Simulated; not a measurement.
## A Hubbard U under G0W0: InAs (F-43m)

How do the start's gap and the G0W0 gap of InAs (F-43m) follow the U on In d?

Main program and level: unnamed code; G0W0 on a series of starts, plane waves, PAW.

This is a report of a sequence of runs, with most program output left out.

The database entry behind the starting cell differs from later determinations by our own check (about 0.4 % short), so it need not match the best structure at ambient conditions.

## 1. The structure

It takes space group F-43m (No. 216, cubic). Conventional cell: a = 6.036 Å, b = 6.036 Å, c = 6.036 Å, α = 90.00°, β = 90.00°, γ = 90.00°. Nearest to In lie 4 As at 2.61 Å. Nearest to As lie 4 In at 2.61 Å. Farther neighbours are not listed.

The cell and positions come from the Crystallography Open Database and are kept as given unless a step says otherwise.

## 2. Start r2SCAN

Now the one-shot GW correction: screening in the RPA, then the self-energy of the levels asked for. This step takes PAW set soft_1 files.

This step: G0W0 on r2SCAN, plane waves, PAW; PAW set soft_1.

input.yaml

```yaml
crystal:
  lattice:
    - [0.0, 3.018, 3.018]
    - [3.018, 0.0, 3.018]
    - [3.018, 3.018, 0.0]
  atoms:
    - { symbol: In, position: [0.0, 0.0, 0.0] }
    - { symbol: As, position: [0.25, 0.25, 0.25] }
kpoints:
  mp_grid: { grid: [6, 6, 6] }
hamiltonian:
  xc: r2scan
  pseudopotentials: { kind: paw, paw: { folder: soft_1 } }
scf:
  occupations: { method: fixed }
gw:
  n_empty_bands: 229
  ecut_chi: 150.0
  qp_bands: [v2, c2]
  qp_kpoints: band_edges
  screening: { model: contour_deformation }
```

Run with:

```bash
> dft run input.yaml --threads 3 --pin off --max-ram 92160MiB --backend cuda --events-out ev --progress --plain --runs-dir out --devices 1 --max-vram 13GiB
```

It took 37 s on 1 × NVIDIA H100 80GB HBM3 (shared by 6 runs) with 3 threads of AMD EPYC 7R13 (Zen 3), shared host; peak memory 1.4 GiB.

Numbers from this step:

```
bands summed                                 : 243
RPA ε∞ on this mesh (eigenvalues)            : 176.7, 176.7, 176.7
plane waves in the screening matrix          : 259
q-points in the mesh                         : 216
G0W0 gap on the mesh                         : 0.4735 eV
k of the valence top                         : 0, 0, 0
k of the conduction bottom                   : 0, 0, 0
starting gap on the mesh                     : 0.2759 eV
Z at the valence top                         : 0.7415
Z at the conduction bottom                   : 0.7602
least direct G0W0 gap on the computed points : 0.4735 eV
```

The gap on the mesh goes from 0.28 eV to 0.47 eV, a correction of +0.20 eV. Between the two edge states, bare exchange in place of the xc potential would open the gap by 4.70 eV, and correlation takes back 4.50 eV.

## 3. Start r2SCAN+U(In-d,2)

A Hubbard term shifts the chosen shell in the start, and with it the screening and the orbitals.

This step: G0W0 on r2SCAN+U, plane waves, PAW; PAW set soft_1.

input.yaml, as its differences from that of step 2:

```diff
@@ -12,2 +12,5 @@
   xc: r2scan
+  hubbard:
+    projectors: ortho-atomic
+    sites: [{ species: In, l: d, u_eff: 2.0 }]
   pseudopotentials: { kind: paw, paw: { folder: soft_1 } }
```

It took 27 s on 1 × NVIDIA H100 80GB HBM3 (shared by 6 runs) with 3 threads; peak memory 1.4 GiB.

This step gave:

```yaml
bands_summed: 243
rpa_eps_infinity_on_this_mesh_eigenvalues: 149.2, 149.2, 149.2
plane_waves_in_the_screening_matrix: 259
q_points_in_the_mesh: 216
g0w0_gap_on_the_mesh: 0.4828 eV
k_of_the_valence_top: 0, 0, 0
k_of_the_conduction_bottom: 0, 0, 0
starting_gap_on_the_mesh: 0.2936 eV
z_at_the_valence_top: 0.7409
z_at_the_conduction_bottom: 0.7597
least_direct_g0w0_gap_on_the_computed_points: 0.4828 eV
```

Against the run with 6×6×6 mesh, 229 empty bands, screening to 150 eV, PAW set soft_1 files on r2SCAN, the gap moves by +0.009 eV.

## 4. Start r2SCAN+U(In-d,8)

input.yaml, as its differences from that of step 3:

```diff
@@ -14,3 +14,3 @@
     projectors: ortho-atomic
-    sites: [{ species: In, l: d, u_eff: 2.0 }]
+    sites: [{ species: In, l: d, u_eff: 8.0 }]
   pseudopotentials: { kind: paw, paw: { folder: soft_1 } }
```

Wall time 31 s (1 × NVIDIA H100 80GB HBM3 (shared by 6 runs) with 3 threads); peak memory 1.4 GiB; 39 s of CPU time.

Numbers from this step:

```yaml
bands_summed: 243
rpa_eps_infinity_on_this_mesh_eigenvalues: 104.1, 104.1, 104.1
plane_waves_in_the_screening_matrix: 259
g0w0_gap_on_the_mesh: 0.5135 eV
k_of_the_valence_top: 0, 0, 0
k_of_the_conduction_bottom: 0, 0, 0
starting_gap_on_the_mesh: 0.3361 eV
least_direct_g0w0_gap_on_the_computed_points: 0.5135 eV
```

Against the run with 6×6×6 mesh, 229 empty bands, screening to 150 eV, PAW set soft_1 files on r2SCAN+U(In-d,2), the gap moves by +0.03 eV, while the start moved by +0.04 eV.

## 5. Start r2SCAN+U(In-d,10)

input.yaml, as its differences from that of step 4:

```diff
@@ -14,3 +14,3 @@
     projectors: ortho-atomic
-    sites: [{ species: In, l: d, u_eff: 8.0 }]
+    sites: [{ species: In, l: d, u_eff: 10.0 }]
   pseudopotentials: { kind: paw, paw: { folder: soft_1 } }
```

It took 30 s on 1 × NVIDIA H100 80GB HBM3 (shared by 6 runs) with 3 threads; peak memory 1.4 GiB.

Numbers from this step:

```
bands summed                                 : 243
RPA ε∞ on this mesh (eigenvalues)            : 95.38, 95.38, 95.38
plane waves in the screening matrix          : 259
G0W0 gap on the mesh                         : 0.5239 eV
k of the valence top                         : 0, 0, 0
k of the conduction bottom                   : 0, 0, 0
starting gap on the mesh                     : 0.3475 eV
least direct G0W0 gap on the computed points : 0.5239 eV
```

Against the run with 6×6×6 mesh, 229 empty bands, screening to 150 eV, PAW set soft_1 files on r2SCAN+U(In-d,8), the gap moves by +0.010 eV.

## 6. The series

All with 6×6×6 mesh, 229 empty bands, screening to 150 eV, PAW set soft_1 files. Times are wall times on 1 × NVIDIA H100 80GB HBM3 (shared by 6 runs) with 3 threads of AMD EPYC 7R13 (Zen 3), shared host, good to a factor of about two.

```csv
U on In d (eV),starting gap (eV),G0W0 gap (eV),shift (eV),mean RPA ε∞,time
0,0.28,0.47,+0.20,176.68,37 s
2,0.29,0.48,+0.19,149.20,27 s
8,0.34,0.51,+0.18,104.09,31 s
10,0.35,0.52,+0.18,95.38,30 s
```

## 7. Summary of results

```yaml
r2scan: start 0.28 eV, G0W0 0.47 eV
r2scan_u_in_d_2: start 0.29 eV, G0W0 0.48 eV
r2scan_u_in_d_8: start 0.34 eV, G0W0 0.51 eV
r2scan_u_in_d_10: start 0.35 eV, G0W0 0.52 eV
known_limits: not at the basis limit; screening runs away on this mesh; no spin-orbit coupling; coarse k mesh
```

What this shows: From 0 to 10 eV the starting gap changes by +0.07 eV and the G0W0 gap by +0.05 eV, while the mean ε∞ goes from 176.68 to 95.38. The correction stays positive over the whole series, so no start here reproduces itself. Bands and cutoff are finite, so the gap is not at the basis limit. The miss can reach some tenths of an eV and take either sign; the mesh is an error of its own. The 6×6×6 mesh is coarse for this cell (its supercell is 26 Å along the shortest edge). The RPA ε∞ on it, from the r2SCAN start, is 176.68; such meshes misread the long-range screening, most where the gap is narrow. On this mesh the RPA ε∞ passes 90, more than nearly any semiconductor shows; a coarse mesh does this where one point with a narrow direct gap carries much weight. The screening is then too strong, and the G0W0 gap should not be taken as the material's. The many-body steps are scalar-relativistic: spin-orbit coupling is not in them.

[Paths, hosts, dates, memory and timing lines, banners, echoed tables and standing remarks are left out of the program output.]

[Logs are printed without paths, hosts, clocks, repeated set-up lines and the standing remarks that a program may print on its own settings, such as how far it seeks lower states.]

[Runs of the session that timed out or met a known fault of the program may be left out.]

[Cells called generated may have been cut or substituted from an entry of the Crystallography Open Database or the Materials Project.]

[Hosts, paths, dates, database ids (printed as entryN), source tags and the programs' standing remarks are cut or masked in the printed files.]
